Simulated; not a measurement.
Computed results, one entry a study.

```json
{"subject": "FeCuSO: optical spectrum from first principles", "lattice_ang": [[3.8219, 0.0, 0.0], [0.0, 3.8219, 0.0], [0.0, 0.0, 8.645]], "atoms": [["Cu", 0.5, 0.5, 0.5], ["Cu", 0.0, 0.0, 0.5], ["Fe", 0.0, 0.0, 0.0], ["Fe", 0.5, 0.5, 0.0], ["S", 0.0, 0.5, 0.6558], ["S", 0.5, 0.0, 0.3442], ["O", 0.0, 0.5, 0.0744], ["O", 0.5, 0.0, 0.9256]], "method": "DFT, PBE, plane-wave PAW, default files, scalar-relativistic, independent-particle optical response without local fields", "program": "unnamed code", "settings": "response mesh 6×6×4, line width 0.15 eV, cutoff 420 eV, Fermi-Dirac occupations, smearing width 0.05 eV, collinear spin, starting moments 0.6 0.6 3 3 0 0 0 0 μB", "cost": "1 run, 7.4 min in all on 4 threads of Intel Xeon at 2.50GHz (Skylake/Cascade Lake), shared host (the runs of this entry)", "notes": "The run is spin-polarised, with a total moment of 8.71 μB a cell (absolute 8.73). The program’s warnings: optics on partly filled bands. The Fermi-Dirac width of 0.05 eV acts as an electron temperature of 580 K in the carriers’ term. In the base run ε includes the program’s bounded estimate of what the bands above those summed add. The magnetic state comes from one start and need not be the lowest.", "results": {"main_peak_of_the_optical_conductivity_above_1_ev_first_axis": "8.42 eV", "drude_plasma_energy_first_axis": "3.05 eV"}}
```

[Logs are printed without paths, hosts, clocks, repeated set-up lines and the standing remarks that a program may print on its own settings, such as how far it seeks lower states.]

[Hosts, paths, dates, database ids (printed as entryN), source tags and the programs' standing remarks are cut or masked in the printed files.]
